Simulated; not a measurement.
**Cost against accuracy in the optics of WO2 (model structure)**

How far do the settings move the optical read-outs of WO2 (model structure)? The cell was made here by substitution or stacking, whether or not such a phase is known.

Calculated with an electronic-structure code; DFT, PBE, plane-wave PAW, default files, scalar-relativistic, independent-particle optical response without local fields.

## 1. The starting structure

The cell holds 3 atoms: 1 W and 2 O. Its edges and angles: a = 2.583 Å, b = 2.583 Å, c = 28.861 Å, α = 90.0°, β = 90.0°, γ = 120.0°. All S replaced by O in a single layer of WS2. Vacuum lies along c. The height across the vacuum is the one that the program set for its solve, not the one typed.

## 2. Relaxation

The structure was built or cut out here, so it is relaxed before any spectrum is computed.

This step: DFT, PBE, plane-wave PAW, default files, scalar-relativistic, relaxation.

Contents of input.yaml:

```yaml
crystal:
  lattice:
    - [2.58275601, 0.0, 0.0]
    - [-1.29137801, 2.23673232, 0.0]
    - [0.0, 0.0, 19.11892362]
  atoms:
    - { symbol: W, position: [0.66666667, 0.33333333, 0.5] }
    - { symbol: O, position: [0.0, 0.0, 0.56617403] }
    - { symbol: O, position: [0.0, 0.0, 0.43382597] }
  periodic: [true, true, false]
kpoints:
  mp_grid: { grid: [12, 12, 1] }
scf:
  occupations: { method: fermi_dirac, width: 0.05 }
hamiltonian:
  xc: pbe
  pseudopotentials: { kind: paw }
output:
  forces: true
  stress: true
relax:
  f_tol: 0.02
  max_steps: 50
  cell: {}
```

Command:

```sh
$ dft run input.yaml --threads 4 --pin off --max-ram 8192MiB --backend cpu --events-out ev --progress --plain --runs-dir out
```

Numbers of over 12 decimals in the logs are rounded to 6 here.

The program printed:

```text
[...]
cell:  # Å, volume = 200.7583 Å³
    - [2.834119, 3.1676996831538593e-9, 0]
    - [-1.417059, 2.454419, 0]
    - [0, 0, 28.860705]
  atoms:
    - { symbol: W, position: [0.666667, 0.333333, 0.331228] }
    - { symbol: O, position: [2.4461068523467734e-17, -2.4671622746198937e-17, 0.374047] }
    - { symbol: O, position: [2.488217696947364e-17, -2.4671622746742422e-17, 0.288409] }
[key lines of the parts left out:]
SCF converged after 7 iterations
Free energy (F): -11520.520359 eV
Fermi energy:    -5.650970 eV
P = ½ c Tr σ = 0.0266 N/m
```

The job ended after 40 s (4 threads of Arm Neoverse N1, shared host; peak memory 0.44 GiB).

With the open boundary the program solves in a cell lengthened to 28.9 Å along the normal; volumes below are of that cell.

Step by step:

```tsv
step	energy less that of the first step (eV)	largest force component (eV/Å)	volume (Å³)
1	0.0000	1.8410	166.73
2	-1.1960	0.5286	183.46
3	-1.4585	0.1706	195.15
4	-1.4698	0.0416	198.20
5	-1.4697	0.0059	198.54
6*	-1.5542	0.0199	198.54
7	-1.5574	0.0015	200.49
8	-1.5572	0.0029	200.76
9*	-1.5591	0.0034	200.76
```

Relaxation steps marked * repeat the geometry before them on a plane-wave basis chosen anew for their cell, so energy and pressure can jump there.

The run keeps the 12 symmetry operations that it works with, so distortions that break them were not tested.

```tsv
cell as run	before	after	change
a (Å)	2.583	2.834	+9.7 %
b (Å)	2.583	2.834	+9.7 %
```

The atoms that moved most (Å, along periodic axes as changes of fractional coordinates times the final cell, across vacuum about the mean position):

```tsv
atom	dx	dy	dz	length
O2	0.000	0.000	-0.029	0.029
O3	0.000	0.000	0.029	0.029
```

The relaxed structure:

```xyz
3
Lattice="2.8341 0.0000 0.0000 -1.4171 2.4544 0.0000 0.0000 0.0000 28.8607" Properties=species:S:1:pos:R:3
W     1.4171    0.8181    9.5595
O     0.0000    0.0000   10.7952
O     0.0000    0.0000    8.3237
```

The relaxation ends with a largest force component of 0.0034 eV/Å.

## 3. Spectrum

With the density converged, the vertical transitions are summed over the zone.

This step: DFT, PBE, plane-wave PAW, default files, scalar-relativistic, independent-particle optical response without local fields.

Contents of input.yaml:

```yaml
crystal:
  lattice:
    - [2.834118549, 3.2e-09, 0.0]
    - [-1.4170592772, 2.4544186592, 0.0]
    - [0.0, 0.0, 17.47]
  atoms:
    - { symbol: W, position: [0.6666666667, 0.3333333333, 0.5] }
    - { symbol: O, position: [0.0, 0.0, 0.5707376637] }
    - { symbol: O, position: [0.0, 0.0, 0.4292623363] }
kpoints:
  mp_grid: { grid: [11, 11, 1] }
scf:
  occupations: { method: fixed }
hamiltonian:
  xc: pbe
  pseudopotentials: { kind: paw }
output:
  optics:
    e_range: [0, 15]
    de: 0.05
    sigma: 0.1
    nscf_kmesh: { grid: [21, 21, 1] }
    bands: { spectra_wanted_up_to: 15 }
```

The program printed:

```text
[...]
Crystal: 3 atoms, lattice volume = 121.523 Å³
Basis set: ecut = 420 eV, 2387 PW (Γ)
Bands: 17, of which v1, the nominal top of the filled ones, is band 13 counted from 1 (12 counted from 0)
[...]
k-points: 16 of 121 (time reversal used)
[...]
SCF 1 converged in 10 iterations: F = -11520.520327 eV  dr2 = 2.30e-13
[...]
SCF converged after 10 iterations
Free energy (F): -11520.520327 eV
[...]
Fermi energy:    -0.824948 eV
[...]
(head of the table of spectra)
# eps_inf(xx yy zz) = 4.094897 4.094897 2.143508
# eps_inf_bands = all
# eps_inf_summed_bands(xx yy zz) = 4.048291 4.048291 2.091305
# eps_inf_completed(xx yy zz) = 4.094897 4.094897 2.143508
# k_sum = mesh_cells
# eps2_relative_error = 0.0007
# eps_inf_relative_error = 0.0040
# f_sum_n_eff(xx yy zz) = 16.998355 16.998355 16.741726 of n_electrons = 26.000000
# f_sum_n_eff_momentum_only(xx yy zz) = 14.590593 14.590593 14.376323
# n_bands = 38
# n_bands_set_by = photon_energy
# valid_up_to_ev = 20.173335
# evaluated_top_ev = 104.450000
# all_electron_strengths = true
# band_completion = completed
# lanczos_steps = 9
# wanted_up_to_ev = 15.000000
# change_inside_cells = 0.0016 (estimated)
```

Wall time 48 s (4 threads); peak memory 0.75 GiB; 2.5 min of CPU time.

This step gave:

* static polarisability along x: 4.303 Å
* onset (0.5 % absorbance, or the direct gap if higher): 1.902 eV
* strongest absorbance peak: 8.914 eV
* peak absorbance: 25.15 %
* least direct gap on the mesh: 1.902 eV
* bands summed: 38
* spectra valid up to: 20.17 eV
* program's estimate of the k-sum error in Im epsilon: 0.07 %
* electrons in the f-sum: 17.00

The absorbance of the free sheet, E ∥ x or y has structure finer than the step of the table below, so its rows give means over 0.5 eV, whole bins alone (the curve runs from 0 to 15 eV). Peaks (eV: height): 4.70: 22.2, 5.15: 10.9, 5.95: 11.6, 7.70: 19.9, 8.90: 25.1.

The absorbance of the free sheet, E ∥ x or y by photon energy; means over each step:

```tsv
photon energy (eV)	absorbance of the free sheet, E ∥ x or y (%)
1.0	0
1.5	0.00504
2.0	3.29
2.5	4.08
3.0	6.67
3.5	9.14
4.0	11.1
4.5	17.4
5.0	10.1
5.5	5.88
6.0	8.72
6.5	4.09
7.0	7.39
7.5	16.5
8.0	16.9
8.5	18.3
9.0	20.6
9.5	13.4
10.0	10.2
10.5	6.67
11.0	5.34
11.5	5.09
12.0	4.22
12.5	4.08
13.0	3.37
13.5	3.24
14.0	3.14
14.5	3.41
```

## 4. Line width, 0.3 eV

The broadening is typed; it stands in for lifetimes and for the finite mesh, and it sets peak heights.

Changes to input.yaml since step 3:

```diff
@@ -20,3 +20,3 @@
     de: 0.05
-    sigma: 0.1
+    sigma: 0.3
     nscf_kmesh: { grid: [21, 21, 1] }
```

The program printed:

```text
[...]
Crystal: 3 atoms, lattice volume = 121.523 Å³
Basis set: ecut = 420 eV, 2387 PW (Γ)
Bands: 17, of which v1, the nominal top of the filled ones, is band 13 counted from 1 (12 counted from 0)
[...]
k-points: 16 of 121 (time reversal used)
[...]
SCF 1 converged in 10 iterations: F = -11520.520327 eV  dr2 = 2.30e-13
[...]
SCF converged after 10 iterations
Free energy (F): -11520.520327 eV
[...]
Fermi energy:    -0.824948 eV
[...]
(head of the table of spectra)
# eps_inf(xx yy zz) = 4.104121 4.104121 2.143895
# eps_inf_bands = all
# eps_inf_summed_bands(xx yy zz) = 4.061364 4.061364 2.096986
# eps_inf_completed(xx yy zz) = 4.104121 4.104121 2.143895
# k_sum = mesh_cells
# eps2_relative_error = 0.0075
# eps_inf_relative_error = 0.0040
# f_sum_n_eff(xx yy zz) = 17.255058 17.255058 17.076774 of n_electrons = 26.000000
# f_sum_n_eff_momentum_only(xx yy zz) = 14.790293 14.790293 14.633204
# n_bands = 40
# n_bands_set_by = photon_energy
# valid_up_to_ev = 20.521209
# evaluated_top_ev = 105.750000
# all_electron_strengths = true
# band_completion = completed
# lanczos_steps = 8
# wanted_up_to_ev = 15.000000
# change_inside_cells = 0.0015 (estimated)
```

It took 34 s on 4 threads; peak memory 0.69 GiB.

Numbers from this step:

| Item | Value |
| --- | --- |
| static polarisability along x | 4.315 Å |
| strongest absorbance peak | 8.857 eV |
| peak absorbance | 21.17 % |
| bands summed | 40 |
| spectra valid up to | 20.52 eV |
| program's estimate of the k-sum error in Im epsilon | 0.75 % |
| electrons in the f-sum | 17.26 |

The absorbance of the free sheet has structure finer than the step of the table below, so its rows give means over 0.5 eV, whole bins alone (the curve runs from 0 to 15 eV). Peaks (eV: height): base run 4.70: 22.2, 5.15: 10.9, 5.95: 11.6, 7.70: 19.9, 8.90: 25.1; line width, 0.3 eV 4.60: 16.9, 8.85: 21.2.

The runs together. Absorbance of the free sheet against photon energy; means over each step:

```tsv
photon energy (eV)	base run (%)	line width, 0.3 eV (%)
1.0	0	4.6e-4
1.5	0.00504	0.260
2.0	3.29	2.93
2.5	4.08	4.27
3.0	6.67	6.61
3.5	9.14	9.13
4.0	11.1	11.3
4.5	17.4	15.8
5.0	10.1	11.4
5.5	5.88	6.89
6.0	8.72	7.67
6.5	4.09	4.92
7.0	7.39	7.96
7.5	16.5	15.8
8.0	16.9	17.1
8.5	18.3	18.6
9.0	20.6	19.8
9.5	13.4	13.9
10.0	10.2	10.2
10.5	6.67	6.95
11.0	5.34	5.45
11.5	5.09	5.01
12.0	4.22	4.35
12.5	4.08	4.00
13.0	3.37	3.42
13.5	3.24	3.24
14.0	3.14	3.17
14.5	3.41	3.43
```

The static polarisability goes from 4.30 to 4.32 Å, the least direct gap stays at 1.90 eV, the onset stays at 1.90 eV and the strongest peak goes from 8.91 to 8.86 eV, in 71 % of the base run's time.

## 5. What came out

- static polarisability along x: 4.30 Å
- onset (0.5 % absorbance, or the direct gap if higher): 1.90 eV
- strongest absorbance peak: 8.91 eV
- peak absorbance: 25.2 %

**Reading.** The static polarisability changes by under 1 % in “line width, 0.3 eV”. Lines 0.1 eV wide carry a tail of absorption under the direct gap, past the threshold already at 1.81 eV. Excitons and phonon-assisted transitions are missing, and so are local fields; PBE gaps are as a rule too small, which pulls the onset down and the polarisability up. In the base run ε includes the program's bounded estimate of what the bands above those summed add. Spin-orbit coupling is left out although heavy atoms are present. In the base run the cell is 17.5 Å high, and the in-plane polarisability is (ε − 1) times that height over 4π; a run in another cell uses its own height.

[Logs are printed without paths, hosts, clocks, repeated set-up lines and the standing remarks that a program may print on its own settings, such as how far it seeks lower states.]

[Hosts, paths, dates, database ids (printed as entryN), source tags and the programs' standing remarks are cut or masked in the printed files.]
